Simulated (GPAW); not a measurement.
# Cost against accuracy in the optics of BaTe, part 2 of 2

How far do the settings move the optical read-outs of BaTe? The cell comes from an older database entry, whose edges can differ from later determinations, mostly by under a per cent.

GPAW 26.7.0; DFT, PBE, plane-wave PAW (GPAW data sets), scalar-relativistic, RPA, optical limit.

So far, electronic dielectric constant ε∞, mean over x, y and z (by symmetry where fewer were run): step 3 (dielectric function, RPA) 5.96.

The database entry behind the starting cell differs from later determinations by our own check (about 2.5 % short), so it need not match the best structure at ambient conditions.

## Step 7: Scissors of 1.6 eV

Contents of df.py:

```python
from gpaw.response.df import DielectricFunction

df = DielectricFunction('full.gpw', frequencies={'type': 'nonlinear', 'domega0': 0.03, 'omega2': 8},
                        ecut=50,
                        eta=0.15,
                        nbands=66,
                        eshift=1.6,
                        txt='df.txt')
for direction in ['x']:
    df.get_dielectric_function(xc='RPA', direction=direction, filename=f'df_{direction}.csv')
```

Started as:

```console
> OMP_NUM_THREADS=1 python df.py
```

Numbers of over 12 decimals in the logs are rounded to 6 here.

What it wrote:

```text
Using integrator: PointIntegrator
NonLinearFrequencyDescriptor(from 0.000 to 72.933 eV, 510 points)
Nonperiodic BCs:  [False False False]
Using integrator: PointIntegrator
NonLinearFrequencyDescriptor(from 0.000 to 72.933 eV, 510 points)
Nonperiodic BCs:  [False False False]

Calculating chi0 body with:
    Ground state adapter containing:
    Number of spins: 1
    Number of kpoints: 729
    Number of irreducible kpoints: 35
    Number of completely occupied states: 8
    Number of partially occupied states: 8

    Linear response parametrization:
    q_c: [0.0, 0.0, 0.0]
[...]
Calculating chi0 optical extensions with:
    Ground state adapter containing:
    Number of spins: 1
    Number of kpoints: 729
    Number of irreducible kpoints: 35
    Number of completely occupied states: 8
    Number of partially occupied states: 8

    Linear response parametrization:
    Number of frequency points: 510
    Planewave cutoff: 50.0
    Number of bands: 66
    Number of planewaves: 59
    Broadening (eta): 0.15
Integrating chi0 head and wings.

Symmetries of q_c:
    Direct symmetries (Uq -> q): 48
    Indirect symmetries (TUq -> q): 0
In total 48 allowed symmetries.

35 groups of equivalent kpoints. 95.198903% reduction.

Integral kind: spectral function wings
```

Run time: 16 s. Hardware: 1 thread of Arm Neoverse V1, shared host; peak memory 0.32 GiB.

Numbers from this step:

```
electronic dielectric constant ε∞, mean over x, y and z (by symmetry where fewer were run) : 4.755
main peak of Im epsilon, first axis                                                        : 6.654 eV
```

The Im ε has structure finer than the step of the table below, so its rows give means over 0.5 eV, whole bins alone (the curve runs from 0 to 14.0 eV). Peaks (eV: height): base run 4.56: 6.82, 5.03: 7.30, 6.07: 7.25; scissors of 1.6 eV 6.18: 6.88, 6.66: 7.40, 7.67: 7.35.

The runs together. Im ε against photon energy; means over each step:

```tsv
photon energy (eV)	base run	scissors of 1.6 eV
0.5	0.0533	0.0151
1.0	0.141	0.0323
1.5	0.549	0.0544
2.0	1.75	0.0878
2.5	2.62	0.153
3.0	3.25	0.413
3.5	4.20	1.52
4.0	4.88	2.59
4.5	6.07	3.15
5.0	6.67	4.02
5.5	6.48	4.81
6.0	6.82	6.01
6.5	6.12	6.56
7.0	5.11	6.69
7.5	3.22	6.78
8.0	2.16	6.42
8.5	1.60	5.40
9.0	1.16	3.72
9.5	1.54	2.38
10.0	1.27	1.66
10.5	1.04	1.29
11.0	0.782	1.44
11.5	0.615	1.47
12.0	0.644	1.09
12.5	0.757	0.870
13.0	0.815	0.650
13.5	1.01	0.656
```

ε∞ goes from 5.96 to 4.75 and the main peak goes from 5.05 to 6.65 eV, at about the same cost with the bands' step included (this step alone took 16 s, against 16 s).

## Step 8: Scissors of 2 eV

df.py, as its differences from that of step 7:

```diff
@@ -6,3 +6,3 @@
                         nbands=66,
-                        eshift=1.6,
+                        eshift=2.0,
                         txt='df.txt')
```

Started as:

```console
> OMP_NUM_THREADS=1 python df.py
```

What it wrote:

```text
Using integrator: PointIntegrator
NonLinearFrequencyDescriptor(from 0.000 to 72.933 eV, 510 points)
Nonperiodic BCs:  [False False False]
Using integrator: PointIntegrator
NonLinearFrequencyDescriptor(from 0.000 to 72.933 eV, 510 points)
Nonperiodic BCs:  [False False False]

Calculating chi0 body with:
    Ground state adapter containing:
    Number of spins: 1
    Number of kpoints: 729
    Number of irreducible kpoints: 35
    Number of completely occupied states: 8
    Number of partially occupied states: 8

    Linear response parametrization:
    q_c: [0.0, 0.0, 0.0]
[...]
Calculating chi0 optical extensions with:
    Ground state adapter containing:
    Number of spins: 1
    Number of kpoints: 729
    Number of irreducible kpoints: 35
    Number of completely occupied states: 8
    Number of partially occupied states: 8

    Linear response parametrization:
    Number of frequency points: 510
    Planewave cutoff: 50.0
    Number of bands: 66
    Number of planewaves: 59
    Broadening (eta): 0.15
Integrating chi0 head and wings.

Symmetries of q_c:
    Direct symmetries (Uq -> q): 48
    Indirect symmetries (TUq -> q): 0
In total 48 allowed symmetries.

35 groups of equivalent kpoints. 95.198903% reduction.

Integral kind: spectral function wings
```

Wall time 17 s (1 thread); peak memory 0.32 GiB.

Numbers from this step:

* electronic dielectric constant ε∞, mean over x, y and z (by symmetry where fewer were run): 4.552
* main peak of Im epsilon, first axis: 7.050 eV

The Im ε has structure finer than the step of the table below, so its rows give means over 0.5 eV, whole bins alone (the curve runs from 0 to 14.0 eV). Peaks (eV: height): base run 4.56: 6.82, 5.03: 7.30, 6.07: 7.25; scissors of 2 eV 6.55: 6.88, 7.04: 7.40, 8.09: 7.34.

The runs together. The Im ε by photon energy; means over each step:

```tsv
photon energy (eV)	base run	scissors of 2 eV
0.5	0.0533	0.0121
1.0	0.141	0.0255
1.5	0.549	0.0420
2.0	1.75	0.0646
2.5	2.62	0.101
3.0	3.25	0.179
3.5	4.20	0.585
4.0	4.88	1.80
4.5	6.07	2.68
5.0	6.67	3.32
5.5	6.48	4.27
6.0	6.82	4.95
6.5	6.12	6.15
7.0	5.11	6.76
7.5	3.22	6.58
8.0	2.16	6.91
8.5	1.60	6.21
9.0	1.16	5.19
9.5	1.54	3.29
10.0	1.27	2.21
10.5	1.04	1.65
11.0	0.782	1.20
11.5	0.615	1.58
12.0	0.644	1.32
12.5	0.757	1.09
13.0	0.815	0.816
13.5	1.01	0.642
```

ε∞ goes from 5.96 to 4.55 and the main peak goes from 5.05 to 7.05 eV, at about the same cost with the bands' step included (this step alone took 17 s, against 16 s).

## Step 9: The ladder

Times include the step that made the bands; memory is that of the last step alone.

Times are for 1 thread of Arm Neoverse V1, shared host. The runs compared:

```tsv
no.	run	electronic dielectric constant ε∞, mean over x, y and z (by symmetry where fewer were run)	main peak of Im epsilon, first axis (eV)	time	memory (GiB)
1	dielectric function, RPA	5.962	5.047	3.7 min	0.32
2	scissors of 0.4 eV	5.575	5.449	3.8 min	0.32
3	scissors of 0.8 eV	5.256	5.850	3.7 min	0.32
4	scissors of 1.2 eV	4.987	6.248	3.7 min	0.32
5	scissors of 1.6 eV	4.755	6.654	3.7 min	0.32
6	scissors of 2 eV	4.552	7.050	3.8 min	0.32
```

## Step 10: Summary of results

| Quantity | Value |
| --- | --- |
| electronic dielectric constant ε∞, mean over x, y and z (by symmetry where fewer were run) (RPA) | 5.96 |
| main peak of Im epsilon, first axis | 5.05 eV |

ε∞ moves most in “scissors of 2 eV” (-24 %), “scissors of 1.6 eV” (-20 %) and “scissors of 1.2 eV” (-16 %). On the mesh the gap is 1.39 eV and the least direct gap 1.76 eV, so on this mesh the band edges lie at different points. Across the runs of step 9 the electronic dielectric constant ε∞, mean over x, y and z (by symmetry where fewer were run) runs from 4.55 (scissors of 2 eV) to 5.96 (dielectric function, RPA). Excitons and phonon-assisted transitions are missing; PBE gaps are as a rule too small, which pulls the onset down and ε∞ up. Spin-orbit coupling is left out although heavy atoms are present. The sum runs over mesh points, so small or evenly spaced maxima can still be ripples of the mesh.

[Machine, clock and banner lines and Python warnings are left out of the logs.]

[Logs are printed without paths, hosts, clocks, repeated set-up lines and the standing remarks that a program may print on its own settings, such as how far it seeks lower states.]

[Hosts, paths, dates, database ids (printed as entryN), source tags and the programs' standing remarks are cut or masked in the printed files.]
